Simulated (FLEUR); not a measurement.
**Magnetic state of NdClO from several starts**

A self-consistent run ends on one state, which hangs on the start. Several orders of NdClO are started in FLEUR and their energies compared.

Method: PBE with U = 6.7 eV, J = 0.7 eV on Nd f; all-electron FLAPW, Dirac cores, scalar-relativistic bands, in FLEUR MaX-R8.1.

## (1) The starting structure

The structure is tetragonal, space group P4/nmm (No. 129). The conventional cell has a = 4.018 Å, b = 4.018 Å, c = 6.782 Å, α = 90.00°, β = 90.00°, γ = 90.00°. Nearest to Nd lie 4 O at 2.35 Å and 6 Cl at 3.09 to 3.66 Å. Nearest to Cl lie 6 Nd at 3.09 to 3.66 Å and 4 O at 3.16 Å. Nearest to O lie 4 Nd at 2.35 Å. Farther neighbours and most contacts between anions are not listed.

Structure file:

```cif
data_structure
_symmetry_space_group_name_H-M 'P4/nmm:1'
_symmetry_Int_Tables_number 129
_cell_length_a 4.0180
_cell_length_b 4.0180
_cell_length_c 6.7820
_cell_angle_alpha 90.000
_cell_angle_beta 90.000
_cell_angle_gamma 90.000
_cell_volume 109.49
loop_
_atom_site_label
_atom_site_type_symbol
_atom_site_symmetry_multiplicity
_atom_site_Wyckoff_symbol
_atom_site_fract_x
_atom_site_fract_y
_atom_site_fract_z
_atom_site_occupancy
Nd1 Nd 2 c 0.00000 0.50000 0.18000 1
Cl1 Cl 2 c 0.00000 0.50000 0.64000 1
O1 O 2 a 0.00000 0.00000 0.00000 1
```

## (2) Start 1: ferro ++

The parallel start is the test of whether parallel moments hold. A Hubbard U acts on the open shell, since semilocal functionals spread its electrons too much.

The file n_mmp_mat seeds the f occupations with whole cubic orbitals by Hund's first rule, so that the U acts from the first pass. inpgen writes inp.xml from crystal.txt; cutoffs, mixing, functional, smearing and local orbitals are then set in the file. The k list default-1 (kpts.xml, not shown) is a Γ-centred 6×6×6 mesh; where the ranks do not divide the number of points, some are split in two of half the weight.

inp.xml reads:

```
<?xml version="1.0" encoding="UTF-8" standalone="no"?>
<fleurInput fleurInputVersion="0.39">
   <comment>
      NdClO
   </comment>
   <calculationSetup>
      <cutoffs Kmax="3.85" Gmax="11.6" GmaxXC="11.6" numbands="0"/>
      <scfLoop itmax="130" minDistance="0.0001" maxIterBroyd="15" imix="Anderson" alpha="0.05" precondParam="0.0" spinf="2.0" sdNocoIR="T"/>
      <coreElectrons ctail="T" frcor="F" kcrel="0" coretail_lmax="0"/>
      <xcFunctional name="pbe" relativisticCorrections="F"/>
      <magnetism jspins="2"/>
      <soc l_soc="F" theta="0.0" phi="0.0" spav="F"/>
      <expertModes spex="0" secvar="F"/>
      <geometryOptimization l_f="F" forcealpha="1.0" forcemix="BFGS" epsdisp="0.00001" epsforce="0.00001"/>
      <ldaU l_linMix="F" mixParam="0.05" spinf="1.0"/>
   </calculationSetup>
   <cell>
      <bzIntegration valenceElectrons="54.0" mode="hist" fermiSmearingEnergy="0.00293995">
         <kPointListSelection listName="default-1"/>
         <xi:include xmlns:xi="http://www.w3.org/2001/XInclude" href="kpts.xml"> </xi:include>
      </bzIntegration>
      <xi:include xmlns:xi="http://www.w3.org/2001/XInclude" href="sym.xml"> </xi:include>
      <bulkLattice scale="1.0">
         <bravaisMatrix>
            <row-1>    7.5929195686427988     0.0000000000000000     0.0000000000000000</row-1>
            <row-2>    0.0000000000000000     7.5929195686427988     0.0000000000000000</row-2>
            <row-3>    0.0000000000000000     0.0000000000000000    12.8161225770371985</row-3>
         </bravaisMatrix>
      </bulkLattice>
   </cell>
   <atomSpecies>
      <species name="Neodymium 3.001" element="Nd" atomicNumber="60">
         <mtSphere radius="2.77" gridPoints="915" logIncrement="0.014"/>
         <atomicCutoffs lmax="10" lnonsphr="8"/>
         <electronConfig flipSpins="F">
            <coreConfig>(1s1/2) (2s1/2) (2p1/2) (2p3/2) (3s1/2) (3p1/2) (3p3/2) (4s1/2) (3d3/2) (3d5/2) (4p1/2) (4p3/2) (4d3/2) (4d5/2)</coreConfig>
            <valenceConfig>(5s1/2) (5p1/2) (5p3/2) (6s1/2) (4f5/2) (4f7/2)</valenceConfig>
            <stateOccupation state="(4f5/2)" spinUp="1.2147857142857" spinDown="0.4995"/>
            <stateOccupation state="(4f7/2)" spinUp="2.2857142857143" spinDown="0.0"/>
         </electronConfig>
         <energyParameters s="6" p="6" d="5" f="4"/>
         <ldaU l="3" U="6.7" J="0.7" l_amf="F"/>
         <lo type="SCLO" l="0" n="5" eDeriv="0"/>
         <lo type="SCLO" l="1" n="5" eDeriv="0"/>
      </species>
      <species name="Chlorine (Cl)" element="Cl" atomicNumber="17">
         <mtSphere radius="2.8" gridPoints="925" logIncrement="0.013"/>
         <atomicCutoffs lmax="10" lnonsphr="8"/>
         <electronConfig flipSpins="F">
            <coreConfig>(1s1/2) (2s1/2) (2p1/2) (2p3/2)</coreConfig>
            <valenceConfig>(3s1/2) (3p1/2) (3p3/2)</valenceConfig>
            <stateOccupation state="(3p1/2)" spinUp="0.833333" spinDown="0.833333"/>
            <stateOccupation state="(3p3/2)" spinUp="1.666667" spinDown="1.666667"/>
         </electronConfig>
         <energyParameters s="3" p="3" d="3" f="4"/>
      </species>
      <species name="Oxygen (O)" element="O" atomicNumber="8">
         <mtSphere radius="1.56" gridPoints="517" logIncrement="0.021"/>
         <atomicCutoffs lmax="6" lnonsphr="4"/>
         <electronConfig flipSpins="F">
            <coreConfig>(1s1/2)</coreConfig>
            <valenceConfig>(2s1/2) (2p1/2) (2p3/2)</valenceConfig>
            <stateOccupation state="(2p1/2)" spinUp="0.666667" spinDown="0.666667"/>
            <stateOccupation state="(2p3/2)" spinUp="1.333333" spinDown="1.333333"/>
         </electronConfig>
         <energyParameters s="2" p="2" d="3" f="4"/>
      </species>
   </atomSpecies>
   <atomGroups>
      <atomGroup species="Neodymium 3.001">
         <relPos label="                   1">-1.000/4.000 1.000/4.000 .1800000000</relPos>
         <relPos label="                   2">1.000/4.000 -1.000/4.000 -.1800000000</relPos>
         <force calculate="T" relaxXYZ="TTT"/>
      </atomGroup>
      <atomGroup species="Chlorine (Cl)">
         <relPos label="                   3">-1.000/4.000 1.000/4.000 -9.000/25.000</relPos>
         <relPos label="                   4">1.000/4.000 -1.000/4.000 9.000/25.000</relPos>
         <force calculate="T" relaxXYZ="TTT"/>
      </atomGroup>
      <atomGroup species="Oxygen (O)">
         <relPos label="                   5">-1.000/4.000 -1.000/4.000 .0000000000</relPos>
         <relPos label="                   6">1.000/4.000 1.000/4.000 .0000000000</relPos>
         <force calculate="T" relaxXYZ="TTT"/>
      </atomGroup>
   </atomGroups>
   <output dos="F" band="F" slice="F">
      <bandDOS minEnergy="-.5*Htr" maxEnergy="0.5*Htr" sigma="0.015" storeEVData="T"/>
      <plotting iplot="0" polar="F">
         <plot TwoD="T" vec1="  1.0  0.0  0.0" vec2="  0.0  1.0  0.0" vec3="  0.0  0.0  1.0" zero="  0.0  0.0  0.0" file="plot"/>
      </plotting>
      <moessbauerParams electricFieldGradient="F" isomerShift="F" coreHyperfine="F" valenceHyperfine="F"/>
   </output>
</fleurInput>
```

crystal.txt reads:

```
NdClO
&input film=F cartesian=F /
4.01800000000  0.00000000000  0.00000000000
0.00000000000  4.01800000000  0.00000000000
0.00000000000  0.00000000000  6.78200000000
1.8897261246
1.0 1.0 1.0

6
60 0.00000000000  0.50000000000  0.18000000000 : 3.001
60 0.50000000000  0.00000000000  0.82000000000 : 3.001
17 0.00000000000  0.50000000000  0.64000000000
17 0.50000000000  0.00000000000  0.36000000000
8 0.00000000000  0.00000000000  0.00000000000
8 0.50000000000  0.50000000000  0.00000000000

&kpt div1=6 div2=6 div3=6 gamma=T /
```

On the command line:

```
$ OMP_NUM_THREADS=1 inpgen -f crystal.txt > inpgen.log  # inp.xml is then edited as shown
$ OMP_NUM_THREADS=1 mpirun -n 4 fleur_MPI > fleur.log
```

Output:

```text
Welcome to FLEUR        (www.flapw.de)
      MaX-Release 8.1          (www.max-centre.eu)

 ========== k-point set info ==========
 Selected k-point list: default-1
 k-point list type: mesh
 6 x 6 x 6
 Number of k points: 40

 ------------Calculation Setup---------------------------
 Number of MPI-tasks      :            4
 Number of PE/node        :            4
 Number of OMP-threads    :            1
 k-points in parallel     :            4
 pe's per k-point         :            1
 No of k-point loops      :           10
 Eigenvalue solver        :       lapack
 Number of basis functions:          766
 Approximate size of matrices (H+S) per k-point:         0.009 GB
 --------------------------------------------------------
 Iteration:     1   Distance:      37.62712456 me/bohr^3
 Iteration:     2   Distance:      34.28212271 me/bohr^3
 Iteration:     3   Distance:      23.08944642 me/bohr^3
 Iteration:     4   Distance:      19.30060480 me/bohr^3
 Iteration:     5   Distance:       6.59023023 me/bohr^3
 Iteration:     6   Distance:       5.86169472 me/bohr^3
 Iteration:     7   Distance:       1.26227046 me/bohr^3
 Iteration:     8   Distance:       0.91511338 me/bohr^3
 Iteration:     9   Distance:       0.24139253 me/bohr^3
 Iteration:    10   Distance:       0.05963481 me/bohr^3
 Iteration:    11   Distance:       0.06600765 me/bohr^3
 Iteration:    12   Distance:       0.01637038 me/bohr^3
 Iteration:    13   Distance:       0.02310409 me/bohr^3
 Iteration:    14   Distance:       0.01379477 me/bohr^3
 Iteration:    15   Distance:       0.00503498 me/bohr^3
 Iteration:    16   Distance:       0.00418205 me/bohr^3
 Iteration:    17   Distance:       0.00134868 me/bohr^3
 Iteration:    18   Distance:       0.00064113 me/bohr^3
 Iteration:    19   Distance:       0.00028038 me/bohr^3
 Iteration:    20   Distance:       0.00017618 me/bohr^3
 Iteration:    21   Distance:       0.00011103 me/bohr^3
 Iteration:    22   Distance:       0.00003435 me/bohr^3

 ********************************************************************
 Run finished successfully
 Stop message:
   all done
 ********************************************************************

--- out.xml (last complete iteration) ---
<iteration numberForCurrentRun="   22" overallNumber="   22">
         [... left out ...]
         <bandgap value="4.1928177501" units="eV"/>
         <sumValenceSingleParticleEnergies value="-5.3304375715" units="Htr"/>
         <FermiEnergy value="0.2531188158" units="Htr"/>
         <valenceDensity>
            <mtCharges spin="1">
               <mtCharge atomType="1" total="7.3993180" s="1.0424684" p="2.9268042" d="0.3665762" f="3.0430579"/>
               <mtCharge atomType="2" total="3.4855405" s="0.9592843" p="2.4932023" d="0.0243904" f="0.0060130"/>
               <mtCharge atomType="3" total="2.5187293" s="0.7752545" p="1.7395394" d="0.0033244" f="0.0005095"/>
            </mtCharges>
            <mtCharges spin="2">
               <mtCharge atomType="1" total="4.3993238" s="1.0391403" p="2.9148504" d="0.3328097" f="0.0920574"/>
               <mtCharge atomType="2" total="3.4932013" s="0.9595373" p="2.5027821" d="0.0230889" f="0.0055249"/>
               <mtCharge atomType="3" total="2.5414047" s="0.7771929" p="1.7607898" d="0.0029230" f="0.0004262"/>
            </mtCharges>
            <spinDependentCharge spin="1" total="30.0000000" interstitial="3.1928245" mtSpheres="26.8071755"/>
            <spinDependentCharge spin="2" total="24.0000000" interstitial="3.1321403" mtSpheres="20.8678597"/>
            <totalCharge value="54.0000000000"/>
         </valenceDensity>
         [... left out ...]
         <allElectronCharges>
            <spinDependentCharge spin="1" total="88.0000000" interstitial="3.1928851" mtSpheres="84.8071148"/>
            <spinDependentCharge spin="2" total="82.0000000" interstitial="3.1322063" mtSpheres="78.8677937"/>
            <totalCharge value="169.9999999722"/>
         </allElectronCharges>
         <magneticMomentsInMTSpheres units="muBohr">
            <globalMagMoment atomType="1" vec="0.00000   0.00000   3.00000"/>
            <localMagMoment atomType="1" vec="0.00000   0.00000   3.00000"/>
            <globalMagMoment atomType="2" vec="0.00000   0.00000  -0.00766"/>
            <localMagMoment atomType="2" vec="0.00000   0.00000  -0.00766"/>
            <globalMagMoment atomType="3" vec="0.00000   0.00000  -0.02268"/>
            <localMagMoment atomType="3" vec="0.00000   0.00000  -0.02268"/>
         </magneticMomentsInMTSpheres>
         <moessbauerParams unitsHFF="kG" unitsIS="e/bohr^3" unitsEFG="Htr/bohr^2">
         </moessbauerParams>
         <totalEnergy value="   -20334.1442610742" units="Htr">
            <sumOfEigenvalues value="   -12468.2143472202">
               <coreElectrons value="-12462.8839096487"/>
               <valenceElectrons value="-5.3304375715"/>
            </sumOfEigenvalues>
            <densityCoulombPotentialIntegral value="-33639.6265544286"/>
            <densityEffectivePotentialIntegral value="-34317.8774724796"/>
            <chargeDenXCDenIntegral value="-520.0029994201"/>
            <FockExchangeEnergyValence value="0.0000000000"/>
            <FockExchangeEnergyCore value="0.0000000000"/>
            <atomTypeDependentContributions atomType="1">
               <electronNucleiInteractionDifferentMTs value="23488.2069559786"/>
               <MadelungTerm value="-63.4475708072"/>
            </atomTypeDependentContributions>
            <atomTypeDependentContributions atomType="2">
               <electronNucleiInteractionDifferentMTs value="1103.0608528318"/>
               <MadelungTerm value="-6.8991067927"/>
            </atomTypeDependentContributions>
            <atomTypeDependentContributions atomType="3">
               <electronNucleiInteractionDifferentMTs value="175.8117383526"/>
               <MadelungTerm value="-7.2832104075"/>
            </atomTypeDependentContributions>
            <dftUCorrection value="-0.7183254712"/>
            <tkbTimesEntropy value="0.0000000000"/>
            <freeEnergy value="-20334.1442610742"/>
            <extrapolationTo0K value="-20334.1442610742"/>
         </totalEnergy>
         <ldaUDensityMatrix>
            <densityMatrixFor spin="1" atomType="1" uIndex="1" l="3" U="6.70000000" J="0.70000000">
               (+0.37845,+0.00000) (+0.00000,+0.00000) (+0.00000,+0.00000) (+0.00000,+0.00000) (-0.47310,+0.00000) (+0.00000,+0.00000) (+0.00000,+0.00000)
               (+0.00000,+0.00000) (+0.50590,+0.00000) (+0.00000,+0.00000) (+0.00000,+0.00000) (+0.00000,+0.00000) (+0.49552,+0.00000) (+0.00000,+0.00000)
               (+0.00000,+0.00000) (+0.00000,+0.00000) (+0.62925,+0.00000) (+0.00000,+0.00000) (+0.00000,+0.00000) (+0.00000,+0.00000) (-0.47310,+0.00000)
               (+0.00000,+0.00000) (+0.00000,+0.00000) (+0.00000,+0.00000) (+0.01586,+0.00000) (+0.00000,+0.00000) (+0.00000,+0.00000) (+0.00000,+0.00000)
               (-0.47310,+0.00000) (+0.00000,+0.00000) (+0.00000,+0.00000) (+0.00000,+0.00000) (+0.62925,+0.00000) (+0.00000,+0.00000) (+0.00000,+0.00000)
               (+0.00000,+0.00000) (+0.49552,+0.00000) (+0.00000,+0.00000) (+0.00000,+0.00000) (+0.00000,+0.00000) (+0.50590,+0.00000) (+0.00000,+0.00000)
               (+0.00000,+0.00000) (+0.00000,+0.00000) (-0.47310,+0.00000) (+0.00000,+0.00000) (+0.00000,+0.00000) (+0.00000,+0.00000) (+0.37845,+0.00000)
            </densityMatrixFor>
            <densityMatrixFor spin="2" atomType="1" uIndex="1" l="3" U="6.70000000" J="0.70000000">
               (+0.01403,+0.00000) (+0.00000,+0.00000) (+0.00000,+0.00000) (+0.00000,+0.00000) (+0.00148,+0.00000) (+0.00000,+0.00000) (+0.00000,+0.00000)
               (+0.00000,+0.00000) (+0.01777,+0.00000) (+0.00000,+0.00000) (+0.00000,+0.00000) (+0.00000,+0.00000) (+0.00657,+0.00000) (+0.00000,+0.00000)
               (+0.00000,+0.00000) (+0.00000,+0.00000) (+0.00686,+0.00000) (+0.00000,+0.00000) (+0.00000,+0.00000) (+0.00000,+0.00000) (+0.00148,+0.00000)
               (+0.00000,+0.00000) (+0.00000,+0.00000) (+0.00000,+0.00000) (+0.01474,+0.00000) (+0.00000,+0.00000) (+0.00000,+0.00000) (+0.00000,+0.00000)
               (+0.00148,+0.00000) (+0.00000,+0.00000) (+0.00000,+0.00000) (+0.00000,+0.00000) (+0.00686,+0.00000) (+0.00000,+0.00000) (+0.00000,+0.00000)
               (+0.00000,+0.00000) (+0.00657,+0.00000) (+0.00000,+0.00000) (+0.00000,+0.00000) (+0.00000,+0.00000) (+0.01777,+0.00000) (+0.00000,+0.00000)
               (+0.00000,+0.00000) (+0.00000,+0.00000) (+0.00148,+0.00000) (+0.00000,+0.00000) (+0.00000,+0.00000) (+0.00000,+0.00000) (+0.01403,+0.00000)
            </densityMatrixFor>
         </ldaUDensityMatrix>
         <ldaUDensityMatrixConvergence>
            <distance spin="1" distance="0.000001"/>
            <distance spin="2" distance="0.000000"/>
         </ldaUDensityMatrixConvergence>
         <densityConvergence units="me/bohr^3">
            <chargeDensity spin="1" distance="0.0000178621"/>
            <chargeDensity spin="2" distance="0.0000202715"/>
            <overallChargeDensity distance="0.0000343462"/>
            <spinDensity distance="0.0000167426"/>
         </densityConvergence>
      </iteration>
```

Run time: 66 s. Hardware: 4 MPI ranks of AMD EPYC 9R45, shared host; peak memory 0.42 GiB; 4.4 min of CPU time.

Spin moment in the muffin-tin sphere by atom:

```tsv
atom	spin moment in the muffin-tin sphere (μB)
Nd1	3.00
Nd2	3.00
Cl3	-0.01
Cl4	-0.01
O5	-0.02
O6	-0.02
```

Numbers from this step:

```
free energy                                                       : -553320.2535 eV
program's band gap on this mesh (in a metal only a level spacing) : 4.193 eV
magnetization                                                     : 6 μB
final state                                                       : ferromagnetic
```

After 22 cycles the largest moment stands at 3 μB.

(Continued in part 2 of 3.)

[Logs and program files are shortened in this print: banners, set-up blocks, solver, clock and traceback lines can be left out without a mark of their own.]

[Logs are printed without paths, hosts, clocks, repeated set-up lines and the standing remarks that a program may print on its own settings, such as how far it seeks lower states.]

[Hosts, paths, dates, database ids (printed as entryN), source tags and the programs' standing remarks are cut or masked in the printed files.]

[Where a cell is said to come from a database of computed structures, the database is the Materials Project.]
